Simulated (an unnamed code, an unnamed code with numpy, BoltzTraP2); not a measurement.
# Carriers in GaAs, part 2 of 2

How do electrons and holes move in GaAs? Find the band edges, their curvature and the transport coefficients against doping.

unnamed code; DFT PBEsol, scalar-relativistic, plane waves, PAW.

So far, gap on the ground-state mesh (eV): step 2 (a first look on a coarse mesh) 0.439; step 3 (k-mesh 12×12×12, smearing width 0.02 eV) 0.442.

## Step 6: Search between mesh points

Input file input.yaml:

```yaml
crystal:
  lattice:
    - [0.0, 2.82685, 2.82685]
    - [2.82685, 0.0, 2.82685]
    - [2.82685, 2.82685, 0.0]
  atoms:
    - { symbol: Ga, position: [0.0, 0.0, 0.0] }
    - { symbol: As, position: [0.75, 0.75, 0.75] }
kpoints:
  mp_grid: { grid: [12, 12, 12] }
hamiltonian:
  xc: pbesol
scf:
  occupations: { method: gaussian, width: 0.01 }
  n_extra_bands: 8
output:
  eigenvalues: true
  eigenstates:
    kpoints:
      - [0.0, 0.429928002, 0.429928002]
      - [0.0, 0.43714488, 0.43714488]
      - [0.007216878, 0.429928002, 0.43714488]
      - [0.007216878, 0.43714488, 0.429928002]
      - [0.005103104, 0.435031106, 0.440134209]
      - [-0.005103104, 0.435031106, 0.429928002]
      - [0.005103104, 0.440134209, 0.435031106]
      - [-0.005103104, 0.429928002, 0.435031106]
      - [0.010206207, 0.435031106, 0.435031106]
      - [0.0, 0.424824898, 0.435031106]
      - [0.0, 0.422711124, 0.422711124]
      - [-0.007216878, 0.429928002, 0.422711124]
      - [-0.007216878, 0.422711124, 0.429928002]
      - [-0.005103104, 0.424824898, 0.419721795]
      - [0.005103104, 0.424824898, 0.429928002]
      - [-0.005103104, 0.419721795, 0.424824898]
      - [0.005103104, 0.429928002, 0.424824898]
      - [-0.010206207, 0.424824898, 0.424824898]
      - [0.0, 0.435031106, 0.424824898]
checkpoint:
  read: start.run
  write: ck
  compress: false
  write_wavefunctions: false
  write_every: 100000
```

The run is started by

```
$ dft run input.yaml --threads 4 --pin off --max-ram 9216MiB --backend cpu --events-out ev --progress --plain --runs-dir out
```

Numbers of over 12 decimals in the logs are rounded to 6 here.

The program printed:

```text
[...]
Crystal: 2 atoms, lattice volume = 45.179 Å³
Basis set: ecut = 420 eV, 893 PW (Γ)
Bands: 22, of which v1, the nominal top of the filled ones, is band 14 counted from 1 (13 counted from 0)
Symmetry: 24 space group operations
[...]
k-points: 72 of 1728 (time reversal used)
[...]
--- Band table (eV; the first three rows and the last of 72) ---
  k-point 0: bands = [... 10 lower, -4.7034, 8.0489, 8.0489, 8.0489, 8.4912, 11.7504, 11.7504, 11.7504, ... 4 higher]
  k-point 1: bands = [... 10 lower, -4.6211, 6.8108, 7.9347, 7.9347, 9.3555, 11.8926, 11.9200, 11.9200, ... 4 higher]
  k-point 2: bands = [... 10 lower, -4.3817, 5.3118, 7.6663, 7.6663, 9.6256, 12.2987, 12.2987, 12.6660, ... 4 higher]
  k-point 71: bands = [... 10 lower, -2.1335, 1.4031, 4.4817, 4.6736, 12.6438, 12.6799, 13.3959, 14.0022, ... 4 higher]
[key lines of the parts left out:]
SCF converged after 3 iterations
Free energy (F): -8556.859828 eV
Fermi energy:    8.270182 eV
```

Wall time 2 s (4 threads of Intel Xeon Platinum 8488C (Sapphire Rapids), shared host); peak memory 0.47 GiB; 6.6 s of CPU time.

## Step 7: Effective masses

Central differences along 13 directions give the curvature at each extremum. Two step lengths are used, which the caption names.

input.yaml, the sections that differ from step 6:

```yaml
output:
  eigenvalues: true
  eigenstates:
    kpoints:
      - [0.0, 0.0, 0.0]
      - [0.0, 0.003599257, 0.003599257]
      - [0.003599257, 0.0, 0.003599257]
      - [0.003599257, 0.003599257, 0.0]
      - [0.002545059, 0.002545059, 0.005090118]
      - [-0.002545059, 0.002545059, 0.0]
      - [0.002545059, 0.005090118, 0.002545059]
      - [-0.002545059, 0.0, 0.002545059]
      [... 204 more points cut here ...]
# crystal, kpoints, hamiltonian, scf, checkpoint: as in step 6
```

The program printed:

```text
[...]
Crystal: 2 atoms, lattice volume = 45.179 Å³
Basis set: ecut = 420 eV, 893 PW (Γ)
Bands: 22, of which v1, the nominal top of the filled ones, is band 14 counted from 1 (13 counted from 0)
Symmetry: 24 space group operations
[...]
k-points: 72 of 1728 (time reversal used)
[...]
SCF iter   3: F=-8556.859828 eV  HF=-8556.859828 eV  |F-HF|=3.82e-10  |Δ(HF+E_count)|=  7.04e-10  Δρ=8.81e-7  dr2=2.63e-10  ethr=3.58e-12  ⟨swp⟩=1.6  Hψ=4171  notcnv=0
SCF 1 converged in 3 iterations: F = -8556.859828 eV  dr2 = 2.63e-10
[...]
SCF converged after 3 iterations
Free energy (F): -8556.859828 eV
[...]
Internal energy: -8556.859828 eV  (E = F + TS)
E sigma→0 (E₀):  -8556.859828 eV
Fermi energy:    8.270182 eV
[...]
--- Band table (eV; the first three rows and the last of 72) ---
  k-point 0: bands = [... 10 lower, -4.7034, 8.0489, 8.0489, 8.0489, 8.4912, 11.7504, 11.7504, 11.7504, ... 4 higher]
  k-point 1: bands = [... 10 lower, -4.6211, 6.8108, 7.9347, 7.9347, 9.3555, 11.8926, 11.9200, 11.9200, ... 4 higher]
  k-point 2: bands = [... 10 lower, -4.3817, 5.3118, 7.6663, 7.6663, 9.6256, 12.2987, 12.2987, 12.6660, ... 4 higher]
  k-point 71: bands = [... 10 lower, -2.1335, 1.4031, 4.4817, 4.6736, 12.6438, 12.6799, 13.3959, 14.0022, ... 4 higher]
```

The job ended after 4.4 s (4 threads; peak memory 0.47 GiB; 16 s of CPU time).

Numbers from this step:

* gap: 0.4422 eV
* least direct gap at the extrema: 0.4422 eV

Principal masses from central differences at 0.008 and 0.03 1/Å; none where several bands meet, where no mass tensor could be fitted or where the gap at the point is too small for a parabola. Band extrema:

```tsv
band	point	k1	k2	k3	valleys in the zone	degeneracy	E - E_VBM (eV)	direct gap there (eV)	m1 (m_e)	m2 (m_e)	m3 (m_e)	DOS mass of one valley (m_e)	conductivity mass (m_e)	non-parabolicity (1/eV)
conduction	Γ	0	0	0	1	1	0.4422	0.4422	0.0262	0.0262	0.0262	0.0262	0.0262	2.2
conduction	L	0	0	-0.5	4	1	0.9293	2.075	0.0992	0.0992	1.72	0.257	0.145	0.47
conduction	Γ-X 0.86	0	0.4304	0.4304	6	1	1.318	3.929	0.214	0.214	1.13	0.373	0.294	-
valence	Γ	0	0	0	1	3	0	0.4422	-	-	-	-	-	-
```

Cartesian directions of the cell. Directional masses, by row:

```tsv
band	point	branch from the edge	offset from the edge (eV)	m along 100 (m_e)	m along 010 (m_e)	m along 001 (m_e)	m along 110 (m_e)	m along 101 (m_e)	m along 011 (m_e)	m along 111 (m_e)
conduction	Γ	1	0	0.0262	0.0262	0.0262	0.0262	0.0262	0.0262	0.0262
conduction	L	1	0	0.145	0.145	0.145	0.267	0.0992	0.0992	0.111
conduction	Γ-X 0.86	1	0	1.14	0.214	0.214	0.36	0.36	0.214	0.294
valence	Γ	1	0	0.341	0.341	0.341	2.45	2.45	2.45	0.802
valence	Γ	2	0	0.341	0.341	0.341	0.341	0.341	0.341	0.802
valence	Γ	3	0	0.0261	0.0261	0.0261	0.0245	0.0245	0.0245	0.024
```

Band alignment, in eV, zero at the valence-band maximum:

```tsv
	energy (eV)
conduction Γ	0.44
conduction L	0.93
conduction Γ-X 0.86	1.32
valence Γ	0.00
valence Γ	0.00
valence Γ	0.00
```

The refined gap is 0.442 eV, within a few meV of the value on the ground-state mesh. The valence top is threefold here, which spin–orbit coupling would split.

## Step 8: Boltzmann transport at constant relaxation time

Boltzmann transport with one relaxation time: doping only moves the chemical potential, and τ drops out of the Seebeck and Hall coefficients.

This step: DFT PBEsol, scalar-relativistic, plane waves, PAW (unnamed code with numpy post-processing).

Numbers from this step:

```
hole density-of-states mass at 300 K     : 1.13 m_e, all valleys
electron density-of-states mass at 300 K : 0.0414 m_e, all valleys; rough where light
gap used                                 : 0.4422 eV
```

Rigid bands, constant relaxation time; rows that the mesh does not resolve are left out; x, y and z agree. Transport, by row:

```tsv
T (K)	doping (cm^-3, + holes)	mu - E_VBM (eV)	S x (uV/K)	sigma/tau x (1/(Ω m s))	kappa_e/tau x (W/(m K s))	S² sigma/tau x (W/(m K² s))	R_H, B along z (cm³/C)	Lorenz number (1e-8 V²/K²)	conductivity mass (m_e)	minority/majority carriers	mean S with tau ~ 1/DOS (uV/K)
300	-1.00e21	1.351	-29.8	1.34e20	1.00e15	1.19e11	-0.0051	2.49	0.21	6.20e-25	17.7
300	-3.00e20	1.132	-43	5.13e19	3.65e14	9.49e10	-0.0178	2.37	0.165	9.60e-21	-17.3
300	-1.00e20	1.012	-68.9	2.07e19	1.54e14	9.82e10	-0.0581	2.47	0.136	3.00e-18	29.4
300	-3.00e19	0.9187	-60.7	8.38e18	8.11e13	3.09e10	-0.212	3.23	0.101	3.70e-16	59.8
300	1.00e17	0.1475	735.8	7.61e15	4.43e10	4.12e9	78	1.94	0.37	2.40e-5	642.3
300	1.00e18	0.0877	538	7.62e16	4.27e11	2.20e10	7.8	1.87	0.37	2.30e-7	474.1
300	3.00e18	0.0588	443.7	2.29e17	1.28e12	4.51e10	2.59	1.86	0.369	2.50e-8	381
300	1.00e19	0.0258	341.3	7.71e17	4.28e12	8.98e10	0.763	1.85	0.366	2.10e-9	281.9
300	3.00e19	-0.0076	249.8	2.36e18	1.29e13	1.47e11	0.244	1.82	0.358	2.00e-10	199.6
300	1.00e20	-0.0545	152.9	8.17e18	4.49e13	1.91e11	0.0671	1.83	0.345	9.60e-12	123.4
300	3.00e20	-0.126	76.3	2.42e19	1.55e14	1.41e11	0.0203	2.13	0.349	2.00e-13	53.5
300	1.00e21	-0.2809	36.7	7.13e19	5.10e14	9.58e10	0.00569	2.38	0.395	1.50e-16	19.1
600	-1.00e21	1.333	-57.6	1.31e20	1.97e15	4.34e11	-0.00517	2.5	0.215	6.00e-13	12.1
600	-3.00e20	1.119	-83.2	5.00e19	7.06e14	3.46e11	-0.018	2.35	0.169	1.30e-10	-4.9
600	-1.00e20	0.9871	-118.2	2.00e19	3.19e14	2.80e11	-0.0596	2.65	0.141	4.90e-9	70.9
600	-3.00e19	0.8691	-112.1	8.10e18	1.75e14	1.02e11	-0.219	3.61	0.104	1.60e-7	36.3
600	-1.00e19	0.7332	-85.4	3.84e18	7.10e13	2.80e10	-0.653	3.08	0.0734	6.60e-6	-24.6
600	-1.00e18	0.4873	-190.8	5.45e17	7.19e12	1.99e10	-6.29	2.2	0.0521	0.0076	-152.7
600	1.00e17	0.3272	-111.7	5.28e16	8.88e12	6.58e8	-48.5	28	-	0.41	-363.7
600	1.00e18	0.2346	522	8.66e16	6.07e12	2.36e10	2.28	11.7	0.329	0.012	-392.9
600	3.00e18	0.178	509.3	2.39e17	4.31e12	6.20e10	2.02	3.01	0.354	0.0013	-30.3
600	1.00e19	0.1146	416.1	7.90e17	8.64e12	1.37e11	0.654	1.82	0.357	1.20e-4	294.8
600	3.00e19	0.0544	323	2.37e18	2.47e13	2.47e11	0.217	1.73	0.357	1.20e-5	271.8
600	1.00e20	-0.0196	222.1	7.90e18	8.46e13	3.90e11	0.0634	1.78	0.356	8.80e-7	183.1
600	3.00e20	-0.1092	137.3	2.32e19	2.74e14	4.38e11	0.0201	1.97	0.364	5.20e-8	101.8
600	1.00e21	-0.2727	72.1	7.05e19	9.52e14	3.67e11	0.00552	2.25	0.399	6.60e-10	41.6
900	-3.00e20	1.093	-122.1	4.78e19	1.05e15	7.13e11	-0.0185	2.44	0.177	4.60e-7	24.9
900	-1.00e20	0.9467	-159.8	1.91e19	4.93e14	4.87e11	-0.0619	2.87	0.148	9.10e-6	53.1
900	-3.00e19	0.8067	-166.8	7.48e18	2.59e14	2.08e11	-0.232	3.85	0.113	1.80e-4	1.3
900	-1.00e19	0.6735	-161.8	3.35e18	1.18e14	8.77e10	-0.705	3.92	0.0844	0.0031	-56.9
900	-1.00e18	0.4613	-195.2	6.91e17	4.76e13	2.63e10	-4.12	7.64	-	0.32	-177.9
900	-1.00e17	0.4184	-154.9	4.85e17	5.75e13	1.16e10	-5.43	13.2	-	0.89	-212.2
900	1.00e17	0.409	-136.9	4.52e17	6.06e13	8.48e9	-5.63	14.9	-	0.89	-220.1
900	1.00e18	0.3703	-17.2	3.64e17	7.27e13	1.08e8	-5.44	22.2	-	0.35	-252.9
900	3.00e18	0.3115	250.6	3.73e17	7.29e13	2.34e10	-1.97	21.7	-	0.08	-296.8
900	1.00e19	0.223	417.4	8.12e17	4.40e13	1.42e11	0.355	6.01	0.35	0.0086	-257
900	3.00e19	0.1356	365.8	2.31e18	4.73e13	3.09e11	0.195	2.28	0.367	9.40e-4	59
900	1.00e20	0.0327	269.3	7.60e18	1.26e14	5.51e11	0.0605	1.84	0.371	7.50e-5	194.8
900	3.00e20	-0.0792	182.1	2.23e19	3.85e14	7.41e11	0.0196	1.91	0.379	5.90e-6	136.5
900	1.00e21	-0.2581	103.9	6.93e19	1.33e15	7.48e11	0.00538	2.13	0.406	1.80e-7	64.7
```

Mean of the diagonal. The Seebeck coefficient by p-type doping:

```tsv
p-type doping (cm^-3)	300 K (μV/K)	600 K (μV/K)	900 K (μV/K)
1.0e17	736	-112	-137
1.0e18	538	522	-17.2
3.0e18	444	509	251
1.0e19	341	416	417
3.0e19	250	323	366
1.0e20	153	222	269
3.0e20	76.3	137	182
1.0e21	36.7	72.1	104
```

The density of states by energy, zero at the valence-band maximum; read off at these points:

```tsv
energy (eV)	density of states (states/eV/cell)
-1.50	1.38
-1.42	1.34
-1.40	1.20
-1.34	1.32
-1.30	1.25
-1.20	1.28
-1.16	1.33
-1.10	0.999
-1.00	0.749
-0.90	0.693
-0.80	0.588
-0.70	0.542
-0.60	0.481
-0.50	0.368
-0.40	0.339
-0.30	0.264
-0.20	0.216
-0.10	0.142
0.00	0.012
0.10	0
0.20	0
0.30	0
0.40	0
0.50	0.001
0.60	0
0.70	0.00100
0.80	0.004
0.90	0.008
1.00	0.064
1.10	0.094
1.20	0.0970
1.30	0.167
1.40	0.336
1.50	0.459
1.60	0.591
1.70	0.793
1.80	0.853
1.90	0.906
```

The hot, lightly doped rows show conduction by both carriers. Its onset is set by the gap, which a semilocal level does not get right.

Settings: bands on 20×20×20 points, 1607 star functions (5 a point), sums on 120×120×120; no shift of the gap.

The thermal density-of-states mass of electrons, 0.041 mₑ, differs from 0.026 mₑ from the curvature and the valley count: the sum on the mesh is rough for so light a band.

## Step 9: BoltzTraP2

A public code on the same bands checks the own sums.

This step: DFT PBEsol, scalar-relativistic, plane waves, PAW; rigid bands, constant relaxation time (BoltzTraP2 26.3.1).

The run is started by

```
$ btp2 -vv -n 4 interpolate -m 8 -e -0.1 -E 0.1 boltztrap.boltztrap
$ btp2 -vv -n 4 integrate interpolation.bt2 250:800:250
```

The program printed:

```text
[... loader messages cut ...]
INFO    │ successfully loaded a VASP calculation
INFO    │ Fermi energy: 0.303924
INFO    │ Number of independent second-order linear response tensors: 1
INFO    │ Nvalence (before BANDANA) = 28.0
INFO    │ BANDANA output
INFO    │ 11 0.044565 0.295793 True
INFO    │ 12 0.148785 0.295793 True
INFO    │ 13 0.171750 0.295793 True
INFO    │ 14 0.312045 0.464652 True
INFO    │ 15 0.353917 0.513330 True
INFO    │ Nvalence (after BANDANA chops off low and high lying bands) = 6.0
INFO    │ there are 256 irreducible k points in the input
INFO    │ 2048 irreducible k points have been requested
INFO    │ 48 unique rotations
INFO    │ 98304 total k points in the sphere
INFO    │ 2374 irreducible k points have been generated
INFO    │ the interpolation took 1.04 s
INFO    │ about to save the results to <dir>
INFO    │ saving the results took 0.163 s
INFO    │ successfully loaded a BT2 calculation
INFO    │ Fermi energy: 0.303924
INFO    │ sucessfully loaded interpolation.bt2
INFO    │ rebuilding the bands took 1.63 s
INFO    │ computing the DOS took 1.19 s
INFO    │ smoothing the DOS took 0.000753 s
INFO    │ Temperatures: [250. 500. 750.]
INFO    │ Fermi level from DFT: 0.303924
INFO    │ Refined Fermi level: 0.303906
INFO    │ Intrinsic chemical potential for each T: [0.30390578 0.30786146 0.30985626]
INFO    │ Chemical potentials: [0.06656493 0.0669605  0.06735606 ... 0.49338289 0.49377846 0.49417403]
INFO    │ computing the FD moments took 0.452 s
INFO    │ trace output file: interpolation.trace
INFO    │ conductivity/seebeck output file: interpolation.condtens
INFO    │ Hall coefficient output file: interpolation.halltens
INFO    │ JSON output file: interpolation.btj
```

The job ended after 9.9 s (4 threads; peak memory 0.63 GiB; 12 s of CPU time).

Resolved: 1.6 or more steps of the interpolation mesh to the thermal or Fermi wavevector, and some 400 points in the thermal shell; interpolated between the rows of .condtens and .halltens to the stated doping; x, y and z agree. Transport, by row:

```tsv
T (K)	doping (cm^-3, + holes)	mu - E_VBM (eV)	S x (uV/K)	sigma/tau x (1/(Ω m s))	kappa_e/tau x (W/(m K s))	R_H xyz, B along z (cm³/C)	resolved by the mesh
250	-1.00e21	1.352	-25.3	1.26e20	8.68e14	-0.00551	no
250	-3.00e20	1.134	-42.1	5.43e19	2.78e14	-0.0165	no
250	-1.00e20	1.015	-71.1	2.28e19	1.10e14	-0.0538	no
250	-3.00e19	0.9246	-48.5	7.29e18	6.76e13	-0.242	no
250	-1.00e19	0.7522	39.7	2.51e18	2.99e13	-1.05	no
250	-1.00e18	0.5188	-70.4	8.16e17	1.95e12	-4.67	no
250	1.00e18	0.0664	522.3	6.99e16	3.57e11	6.79	no
250	1.00e19	0.0139	328	7.17e17	3.50e12	0.686	no
250	3.00e19	-0.0155	238	2.26e18	1.03e13	0.233	no
250	1.00e20	-0.0584	136.3	8.27e18	3.65e13	0.0747	no
250	3.00e20	-0.1282	64.4	2.41e19	1.32e14	0.0205	no
250	1.00e21	-0.2818	30.5	7.27e19	4.26e14	0.00647	no
500	-1.00e21	1.339	-47.7	1.31e20	1.68e15	-0.00521	yes
500	-3.00e20	1.125	-71	5.06e19	5.88e14	-0.0178	no
500	-1.00e20	0.9971	-105.9	2.04e19	2.52e14	-0.0585	no
500	-3.00e19	0.8865	-88.1	8.18e18	1.47e14	-0.219	no
500	-1.00e19	0.7432	-53.6	3.73e18	5.97e13	-0.683	no
500	-1.00e18	0.4981	-155.1	5.83e17	5.78e12	-6.15	no
500	1.00e18	0.1829	583.8	7.86e16	1.30e12	6.29	yes
500	1.00e19	0.082	398	7.81e17	6.65e12	0.686	yes
500	3.00e19	0.0309	304	2.36e18	2.01e13	0.228	yes
500	1.00e20	-0.0339	202.3	7.94e18	7.10e13	0.0677	yes
500	3.00e20	-0.1168	119.6	2.33e19	2.37e14	0.0202	yes
500	1.00e21	-0.2763	60.1	7.12e19	8.08e14	0.00573	yes
750	-1.00e21	1.321	-71.8	1.29e20	2.42e15	-0.00521	yes
750	-3.00e20	1.108	-103.2	4.90e19	8.78e14	-0.0182	yes
750	-1.00e20	0.9686	-140.7	1.95e19	4.03e14	-0.0606	no
750	-3.00e19	0.839	-139.4	7.77e18	2.18e14	-0.226	no
750	-1.00e19	0.705	-117.9	3.60e18	9.51e13	-0.68	no
750	-1.00e18	0.4671	-204.9	5.61e17	1.64e13	-5.76	no
750	1.00e18	0.3093	185.3	1.54e17	3.20e13	-7.76	yes
750	1.00e19	0.1668	433.8	7.80e17	1.61e13	0.589	yes
750	3.00e19	0.0928	348.7	2.32e18	3.23e13	0.212	yes
750	1.00e20	0.0044	248.2	7.70e18	1.04e14	0.0631	yes
750	3.00e20	-0.0961	162.1	2.26e19	3.29e14	0.0198	yes
750	1.00e21	-0.2665	88.5	7.00e19	1.14e15	0.00546	yes
```

## Step 10: Transport again, with the gap or the interpolation changed, star functions 1607, stars per point 5

A gap that is too small overstates the minority carriers when hot, so the conduction bands are shifted up rigidly.

This step: DFT PBEsol, scalar-relativistic, plane waves, PAW (unnamed code with numpy post-processing).

Numbers from this step:

```
gap used : 1.467 eV
```

Mean of the diagonal. Seebeck coefficient against n-type doping:

```tsv
n-type doping (cm^-3)	300 K (μV/K)	600 K (μV/K)	900 K (μV/K)
1.0e17	-	-378	-462
1.0e18	-	-193	-274
3.0e18	-	-	-
1.0e19	-	-85.4	-163
3.0e19	-60.7	-112	-167
1.0e20	-68.9	-118	-160
3.0e20	-43	-83.2	-122
1.0e21	-29.8	-57.6	-
```

Mean of the diagonal. Table of Seebeck coefficient by p-type doping:

```tsv
p-type doping (cm^-3)	300 K (μV/K)	600 K (μV/K)	900 K (μV/K)
1.0e17	736	814	860
1.0e18	538	615	664
3.0e18	444	521	569
1.0e19	341	417	465
3.0e19	250	323	371
1.0e20	153	222	270
3.0e20	76.3	137	182
1.0e21	36.7	72.1	104
```

Settings: bands on 20×20×20 points, 1607 star functions (5 a point), sums on 120×120×120; conduction bands shifted by 1.02 eV, to a gap of 1.47 eV (a typed value near the measured gaps).

For p-type 1e18 cm⁻³ at 900 K the Seebeck coefficient goes from -17 to 664 µV/K.

## Step 11: Transport again, with the gap or the interpolation changed, star functions 3700, stars per point 12

Another number of star functions tests whether the interpolation has settled.

Numbers from this step:

* electron density-of-states mass at 300 K: 0.0407 m_e, all valleys; rough where light
* gap used: 0.4422 eV

Mean of the diagonal. Table of Seebeck coefficient by n-type doping:

```tsv
n-type doping (cm^-3)	300 K (μV/K)	600 K (μV/K)	900 K (μV/K)
1.0e17	-	-	-156
1.0e18	-	-190	-196
3.0e18	-	-	-190
1.0e19	-	-86.3	-163
3.0e19	-60.3	-112	-168
1.0e20	-69	-118	-160
3.0e20	-43.3	-83.4	-122
1.0e21	-29.8	-57.6	-
```

The hot, lightly doped rows show conduction by both carriers. Its onset is set by the gap, which a semilocal level does not get right.

Settings: bands on 20×20×20 points, 3700 star functions (12 a point), sums on 120×120×120; no shift of the gap.

For p-type 1e18 cm⁻³ at 900 K the Seebeck coefficient goes from -17 to -16 µV/K.

## Step 12: Results

| Item | Value |
| --- | --- |
| gap | 0.442 eV, direct |
| valence-band maximum | Γ |
| conduction-band minimum | Γ |
| electron masses (mₑ) | 0.0262, 0.0262, 0.0262 |
| hole masses along [100], from the top branch down (mₑ) | 0.341, 0.341, 0.0261 |
| hole masses along [111], from the top branch down (mₑ) | 0.802, 0.802, 0.024 |
| Seebeck coefficient at 300 K, p-type 1e19 cm⁻³ (x, y, z) | 341, 341, 341 µV/K |

**Reading.** GaAs has a direct gap of 0.44 eV at this level, from Γ to Γ, with conductivity masses of 0.026 mₑ (from the curvature) for electrons and 0.37 mₑ (thermal average) for holes. The conduction valley is nearly isotropic. It turns non-parabolic quickly (2.2 per eV), so the mass rises with filling. The valence top is 3-fold degenerate, so holes have several branches whose masses depend on direction. Spin–orbit coupling, left out here, would split a branch off, which lowers the hole density of states and the p-type Seebeck coefficient. At 1e20 cm⁻³ and 300 K the power factor over τ is larger for holes, by a factor of 1.9; equal relaxation times are assumed, which favours heavy bands. At low doping and high temperature, carriers excited across this gap cut the Seebeck coefficient and raise the Lorenz number. In a two-band k·p picture mₑ/m* = 1 + E_P/E_g, which gives a Kane energy of 16 eV: the mass scales with the gap, so a level that opens the gap makes the electrons heavier. Between 1e17 and 1e18 cm⁻³ the Seebeck coefficient of holes falls by 198 µV/K, the (k/e) ln 10 = 198 µV/K a decade of a non-degenerate gas. The Lorenz number goes from 1.94 there (1.86 for one parabolic band at constant τ) to 2.38 at 1e21 cm⁻³, near the degenerate limit of 2.44, in 1e-8 V²/K². Semilocal functionals usually give gaps that are too small, and light masses that are too light along with them. Spin–orbit coupling is left out, which can shift and split bands of the heavier elements.

Computed beside measured:

```
                  quantity  measured           PBEsol
band gap (direct gap) (eV)     1.412  0.44 (-0.97 eV)
```

Measured values from arxiv:0805.2212 (2008).

Verdict: The band gap is off by -0.97 eV: a clear miss. Local and semilocal functionals usually give gaps below the measured ones. Zero-point and thermal motion shift the measured gap.

[Launcher and loader lines and one remark on files are left out of these logs.]

[Logs are printed without paths, hosts, clocks, repeated set-up lines and the standing remarks that a program may print on its own settings, such as how far it seeks lower states.]

[Hosts, paths, dates, database ids (printed as entryN), source tags and the programs' standing remarks are cut or masked in the printed files.]
